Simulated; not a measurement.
# Charge state 0 of C_O in ScOF (P2_1/c), part 2 of 2

How does the lattice of ScOF (P2_1/c) respond to C_O at charge 0, and which states lie at the filling edge? The model is a cell of 48 host atoms with 1 O taken out and 1 C put in.

Plane-wave PAW DFT, r2SCAN; relaxation and single points of a defect supercell.

So far: Starting point; Geometry, r2SCAN.

### 3. Single point

Level of this step: plane-wave PAW DFT, r2SCAN; single point of a neutral defect supercell on the structure relaxed with r2SCAN.

This run also reports how far each state near the gap is spread, and the spin density at the nuclei.

q0_M2.point/input.yaml reads:

```yaml
crystal:
  checkpoint: "../q0_M2.relax.run"
  host: checkpoint
basis:
  ecutwfc: 500
  xc_grid: 2
hamiltonian:
  xc: r2scan
kpoints:
  mp_grid: { grid: [1, 1, 1] }
magnetization:
  spin_polarized: true
  initial_magnetization: 2
  spin_locking: { lock_magnetization: hard }
scf:
  occupations: { method: fermi_dirac, width: 0.01 }
  max_iter: 100
output:
  forces: true
  eigenvalues: true
  charged_corrections:
    epsilon: [[3.33, 0.0, -0.09], [0.0, 4.06, 0.0], [-0.09, 0.0, 3.96]]
    static_epsilon: [[9.5, 0.0, -0.75], [0.0, 16.21, 0.0], [-0.75, 0.0, 15.08]]
    defect_position: [0.632932, 0.528129, 0.648904]
  eigenstates: { localisation: true }
  populations: true
  efg: {}
  band_densities: [{ bands: [v1, v1] }, { bands: [c1, c1] }]
  write_density: true
  write_potential: true
  volumetric_format: npy
checkpoint:
  read: "../q0_M2.relax.run"
  write: "../q0_M2.point.run"
  compress: false
  write_wavefunctions: false
  write_every: 100000
```

On the command line:

```console
> dft run input.yaml --threads 4 --pin off --max-ram 6594MiB --backend cpu --events-out ev --progress --plain --runs-dir out
```

Numbers of over 12 decimals in the logs are rounded to 6 here.

Log:

```text
[...]
crystal.checkpoint: the structure is that of <dir>, a `relax` run, at its step 12: its result, under r2scan at a charge of 0 e; 48 atoms read, 0 with a starting moment; crystal.structure_sha256 for this input is
[...]
Crystal: 48 atoms, lattice volume = 548.882 Å³
Basis set: ecut = 500 eV, 13947 PW (Γ), exchange–correlation on 144×128×144 points (8 copies of the dense FFT grid, shifted against one another)
Bands: 240, of which v1, the nominal top of the filled ones, is band 191 counted from 1 (190 counted from 0)
Symmetry: 1 space group operations
[...]
k-points: 1
[...]
Stability of the state it starts from, as read at its close in the collinear treatment: not read, because the mixer in use, unlike msr1, does not test its closes by its own steps (another_mixer); its run was given moments
Starting moments: Σ|m| = 2 μB on 48 of 48 sites; this step starts from the density that it was given
[...]
SCF iter   2: F=-56086.731313 eV  HF=-56086.731313 eV  |F-HF|=5.82e-11  |Δ(HF+E_count)|=  4.95e-10  Δρ=8.96e-7 (↑8.96e-7 ↓8.63e-7)  dr2=1.51e-8  dr2_τ=1.02e-10  dr2_m=5.28e-12  M=2.000 μB ∫|m|=2.118 μB  ethr=6.94e-12  ⟨swp⟩=8.0  Hψ=2022  notcnv=0
SCF 1 converged in 2 iterations: F = -56086.731313 eV  dr2 = 1.51e-8
[...]
this state was not tested for a lower state beside it, because the mixer in use, unlike msr1, does not test its closes by its own steps (another_mixer; see scf.mixing.algorithm and scf.lower_state_search)
SCF converged after 2 iterations
Magnetization: 2.0000 μB (192.0000 up, 190.0000 down)
Absolute magnetization: 2.1292 μB (∫|ρ↑−ρ↓|, with the PAW one-centre terms)
[...]
Per-site moments (μB) at R_I (Å): [(-0.00752848, 0.867045), (0.000371379, 0.851994), (-0.000319104, 0.847630), [... 45 left out ...]
Free energy (F): -56086.731313 eV
[...]
Internal energy: -56086.731313 eV  (E = F + TS)
E sigma→0 (E₀):  -56086.731313 eV
Fermi energy:    9.593644 (↑ 10.394002, ↓ 9.593644) eV
[...]
--- Forces (eV/Å), atoms counted from 1 ---
  atom   1  Sc    -0.00054822    -0.01929593    -0.01805521
  atom   2  Sc     0.00254193     0.00167290    -0.00554951
  [... 4 atoms left out ...]
  atom   7  Sc     0.00730980    -0.00356839    -0.00148408
  [... 4 atoms left out ...]
  atom  12  Sc     0.00182046    -0.00654846    -0.00209890
  [... 3 atoms left out ...]
  atom  16  Sc     0.00249780    -0.00416810    -0.00345163
  atom  17  O     -0.00356186    -0.00065887    -0.00202955
  [... 2 atoms left out ...]
  atom  20  O      0.00004865    -0.00145279     0.00692489
  atom  21  O     -0.00178920    -0.00045831     0.00140271
  [... 1 atom left out ...]
  atom  23  O     -0.00671579    -0.00131780    -0.00059240
  [... 8 atoms left out ...]
  atom  32  C     -0.00455507     0.01788076     0.01394206
  [... 10 atoms left out ...]
  atom  43  F     -0.00402899     0.00156015    -0.00095585
  [... 5 atoms left out ...]
  max |Σ_I F_I| component: 1.28e-3 eV/Å
--- PAW observables at the nuclei: V_zz in 10²¹ V/m², potentials from the cell's mean, atoms counted from 1 ---
  atom   1  Sc V_zz =    -4.010946   η = 0.1630   by run symmetry: allowed
            electrostatic potential = -2368.538655 V   contact ρ = 48502.092508 e/Å³   contact ρ_s (e/Å³): all electrons -0.175015, valence -0.191963
  [... 10 lines on atoms farther from the defect left out ...]
  atom   7  Sc V_zz =    -2.093491   η = 0.5225   by run symmetry: allowed
[...]
atom  12  Sc V_zz =    +2.133007   η = 0.7022   by run symmetry: allowed
[...]
atom  16  Sc V_zz =    -2.184225   η = 0.9096   by run symmetry: allowed
[...]
atom  17  O  V_zz =    +0.907810   η = 0.7854   by run symmetry: allowed
[...]
atom  20  O  V_zz =    -1.219782   η = 0.9200   by run symmetry: allowed
[...]
atom  21  O  V_zz =    +0.724681   η = 0.4299   by run symmetry: allowed
[...]
atom  23  O  V_zz =    +0.974176   η = 0.4255   by run symmetry: allowed
[...]
atom  32  C  V_zz =    -6.367891   η = 0.0864   by run symmetry: allowed
[...]
atom  43  F  V_zz =    -4.276979   η = 0.8664   by run symmetry: allowed
[...]
--- Band table (eV) ---
[...]
--- Löwdin populations: 48 sites ---
  site symbol       q [e]    m [muB]
     0     Sc      9.7619    -0.0050
     1     Sc      9.6787     0.0007
  [... 4 atoms left out ...]
     6     Sc      9.7155     0.0969
  [... 4 atoms left out ...]
    11     Sc      9.7268     0.1150
  [... 3 atoms left out ...]
    15     Sc      9.7651     0.0409
    16      O      6.7346     0.0592
  [... 2 atoms left out ...]
    19      O      6.7317     0.0467
    20      O      6.7314     0.0228
  [... 1 atom left out ...]
    22      O      6.7262     0.0268
  [... 8 atoms left out ...]
    31      C      4.5850     1.4916
  [... 10 atoms left out ...]
    42      F      7.5188     0.0186
  [... 5 atoms left out ...]
  spilling = 0.002692 (of n_electrons = 382.000000)
--- Band densities, each state counted as filled ---
  window                                       electrons  max residual (eV)  cut levels
  bands: [v1, v1]                    1.000000 + 1.000000             3.0e-5           0
  bands: [c1, c1]                    1.000000 + 1.000000             2.6e-5           0
```

Wall time 18 s (4 threads of Arm Neoverse V2, shared host); peak memory 1.4 GiB; 68 s of CPU time.

States next to the filling edge at the first k-point, on the run's own zero (eigenstates.tsv). The participation number counts the atoms that a state is spread over, of 48; bands count from 0.

```csv
spin,band,energy (eV),occupation,participation,largest share on,share
down,184,6.751,1.00,17.8,O22,0.10
down,185,6.906,1.00,11.9,O18,0.13
down,186,6.933,1.00,13.1,O22,0.12
down,187,6.981,1.00,10.9,O19,0.18
down,188,7.056,1.00,14.4,O28,0.12
down,189,9.005,1.00,3.3,C32,0.53
down,190,10.183,0.00,3.5,C32,0.51
down,191,10.364,0.00,3.8,C32,0.48
down,192,12.290,0.00,17.3,Sc2,0.12
down,193,12.306,0.00,19.2,Sc6,0.13
down,194,12.327,0.00,20.1,Sc9,0.11
up,186,6.913,1.00,10.6,O22,0.15
up,187,6.970,1.00,10.9,O19,0.17
up,188,7.031,1.00,15.0,O28,0.13
up,189,7.750,1.00,2.9,C32,0.57
up,190,8.185,1.00,3.6,C32,0.50
up,191,8.523,1.00,3.3,C32,0.53
up,192,12.267,0.00,21.8,Sc2,0.08
up,193,12.284,0.00,16.6,Sc6,0.12
up,194,12.303,0.00,19.1,Sc9,0.10
up,195,12.503,0.00,21.0,Sc2,0.10
up,196,12.522,0.00,15.7,Sc11,0.16
```

Under r2SCAN at the zone centre alone, the highest filled state is spin down, spread over 3 of 48 atoms, and the lowest empty one, 1.18 eV above it, is spin down, spread over 3 of 48 atoms.

Valence electrons by atom (Löwdin), nearest atoms first, with the excess over far atoms of the same element, which can also hold differences between inequivalent host sites (the log counts sites from 0):

```csv
atom,distance from the centre (Å),electrons,excess
C32,0.18,4.585,-
Sc12,2.13,9.727,0.048
Sc7,2.19,9.715,0.036
Sc16,2.20,9.765,0.086
Sc1,2.22,9.762,0.083
F43,2.52,7.519,0.004
O17,2.60,6.735,-0.002
O23,2.63,6.726,-0.011
```

The largest moments in the atoms' spheres: C32 1.03, Sc12 0.06, O17 0.06, Sc7 0.05, O20 0.05, O23 0.03 μB.

Isotropic hyperfine couplings from the contact spin densities (Fermi contact term with core polarisation, no dipolar part), the largest:

```csv
atom,isotope,distance from the centre (Å),contact spin density (e/Å³),A (MHz)
Sc12,45Sc,2.13,0.821,66.1
F43,19F,2.52,0.207,64.5
C32,13C,0.18,0.687,57.3
Sc7,45Sc,2.19,0.585,47.1
F40,19F,2.93,0.140,43.6
F44,19F,3.01,0.0876,27.3
Sc16,45Sc,2.20,0.248,20.0
F34,19F,3.09,0.0534,16.6
Sc1,45Sc,2.22,-0.175,-14.1
O17,17O,2.60,0.270,-12.1
```

Spin density in the ac plane at fractional y = 0.528, through the centre, with atoms of Sc and O and C and F within 0.45 Å of it.

Ten even steps from '0' (-0.02 e/Å³) to '9' (0.68 e/Å³), each cell a mean:
```
000000000000000000000000000
000000000000000000000000000
000000000000000000000000000
000000000000000000000000000
000000000000000001100000000
000000000000000012210000000
000000000000000257300000000
000000000000001389200000000
000000000000000169310000000
000000000000000166310000000
000000000000000133100000000
000000000000000111000000000
000000000000000000000000000
000000000000000001000000000
000000000000000011000000000
000000000000000011000000000
000000000000000000000000000
000000000000000000000000000
000000000000000000000000000
000000000000000000000000000
000000000000000000000000000
000000000000000000000000000
000000000000000000000000000
000000000000000000000000000
```
Columns run along a (9.5 Å), rows up along c (9.5 Å). Atoms in or near the plane, at fractional coordinates: Sc at (0.36, 0.57), Sc at (0.88, 0.08), Sc at (0.12, 0.92), Sc at (0.62, 0.41), O at (0.36, 0.35), O at (0.87, 0.85), O at (0.13, 0.15), C at (0.63, 0.66), F at (0.16, 0.55), F at (0.67, 0.06).

Valence density in the ac plane at fractional y = 0.528, through the centre, with atoms of Sc and O and C and F within 0.45 Å of it. It is the smooth field of the valence electrons, not physical close to the nuclei.

Ten steps, logarithmic in the rise over the least value, from '0' (0 e/Å³) to '9' (11 e/Å³), each cell a mean:
```
236887424675311355421113343
358987424543100121100124665
357874212221000000000246775
245531000000000000001246653
122100000011100001111234431
111000000011110122332222111
110000000112211345543110000
000011101245433455542100000
001234323688644565532100000
013687535888634554321001111
126998535786323333221113332
136986324553222235542245642
135542111233322478853357642
012210002356533789852355421
000000013577534788631232100
000000024676423565200010000
000001123443212221000000111
001233222221111110000000111
113565421100011000000001222
336887420000000000111013565
357886310000000013443237886
346763200011110147874358885
234432111234311379974367763
223465322565312478852235432
```
Columns run along a (9.5 Å), rows up along c (9.5 Å). Atoms in or near the plane, at fractional coordinates: Sc at (0.36, 0.57), Sc at (0.88, 0.08), Sc at (0.12, 0.92), Sc at (0.62, 0.41), O at (0.36, 0.35), O at (0.87, 0.85), O at (0.13, 0.15), C at (0.63, 0.66), F at (0.16, 0.55), F at (0.67, 0.06).

Electrostatic potential energy in the ac plane at fractional y = 0.528, through the centre, with atoms of Sc and O and C and F within 0.45 Å of it. With pseudopotentials it is smooth inside the atoms' cores, unlike the true potential.

Ten even steps from '0' (-46 eV) to '9' (14 eV), each cell a mean:
```
974102688557999987999888899
861002689789999999999998558
851025899999999999999995348
865568999999999999999985479
988889999999999999999998999
999999999999999999999999999
999999999988889975589999999
999999998765678710289999999
999999997411478400599999999
999644885100488646899999999
996213775113799988888999999
995226886567899875568996689
998789988889998620147874699
999999999976797300058987999
999999999633686200478999999
999999999545887545789999999
999999999889998888999999999
999999999999999999999999999
899867999999999999999999877
786214899999999999999987545
773016999999999999999873003
885469999999999995358850005
998888899999999951148741147
998645789856999842389866689
```
Columns run along a (9.5 Å; values clipped at the 3rd and 97th percentile), rows up along c (9.5 Å). Atoms in or near the plane, at fractional coordinates: Sc at (0.36, 0.57), Sc at (0.88, 0.08), Sc at (0.12, 0.92), Sc at (0.62, 0.41), O at (0.36, 0.35), O at (0.87, 0.85), O at (0.13, 0.15), C at (0.63, 0.66), F at (0.16, 0.55), F at (0.67, 0.06).

From the caveats of place-levels on the r2SCAN run of this state at the zone centre alone, each cut to its opening words:

- charge 0 (2 μB): its only k-point is the zone centre, where a defect's energies can be off by tenths of an eV or more
- charge 0 (2 μB): its displacements don't fall off away from the defect: farther atoms stand 0.023 Å off the host's places
- charge 0 (2 μB): flagged: stability check not made

### 4. Outcome

| Property | Result |
| --- | --- |
| charge | 0 |
| total moment | 2.00 μB, locked in the input |
| energy gained in the first finished relaxation of this state as set up | 2.09 eV, from the randomly displaced start |
| largest displacement from the ideal sites | 0.18 Å |
| neighbours of C32 | Sc 2.15, Sc 2.16, Sc 2.23, Sc 2.30, O 2.60, O 2.64, O 2.68, F 2.68 Å |
| move of C32 off its site | 0.18 Å |
| highest filled state at the first k-point | spin down, spread over 3 of 48 atoms |
| lowest empty state at the first k-point | 1.18 eV above it, spin down, spread over 3 of 48 atoms |
| largest moment in an atom's sphere | 1.03 μB on C32 |
| largest contact hyperfine coupling | 66 MHz (45Sc, Sc12) |

**Reading.** At charge 0 the cell relaxes by 2.09 eV from its start (a figure that depends in part on that start) in its first finished relaxation; after the last one (r2SCAN) atoms stand up to 0.18 Å from the ideal sites; at the first k-point the highest filled state is spread over 3 of 48 atoms and the lowest empty one lies 1.18 eV above it. place-levels (r2SCAN) holds charge 0 at 2 μB (lowest) and 0 μB (0.21 eV over the lowest), and puts (0/−1) at 2.67 eV above the valence top, with a gap of 5.17 eV. The energy fell by 2.088 eV from the randomly displaced start; against the sites as typed, C32 ends farthest off, by 0.18 Å, once the mean shift is taken out. Limits: sampling at the zone centre alone can move energies of charged and open-shell states by tenths of an eV or more in cells of this size; the images are only 8.4 Å apart; r2SCAN makes the gap too small and tends to spread out bound carriers.

[Logs are printed without paths, hosts, clocks, repeated set-up lines and the standing remarks that a program may print on its own settings, such as how far it seeks lower states.]

[Hosts, paths, dates, database ids (printed as entryN), source tags and the programs' standing remarks are cut or masked in the printed files.]

[A defect's name tells the site on which it was built; relaxed atoms can leave that site.]

[For some hosts the program warned that the k-mesh of the response run may be too coarse for force constants and the static dielectric constant; such warnings are not shown here.]
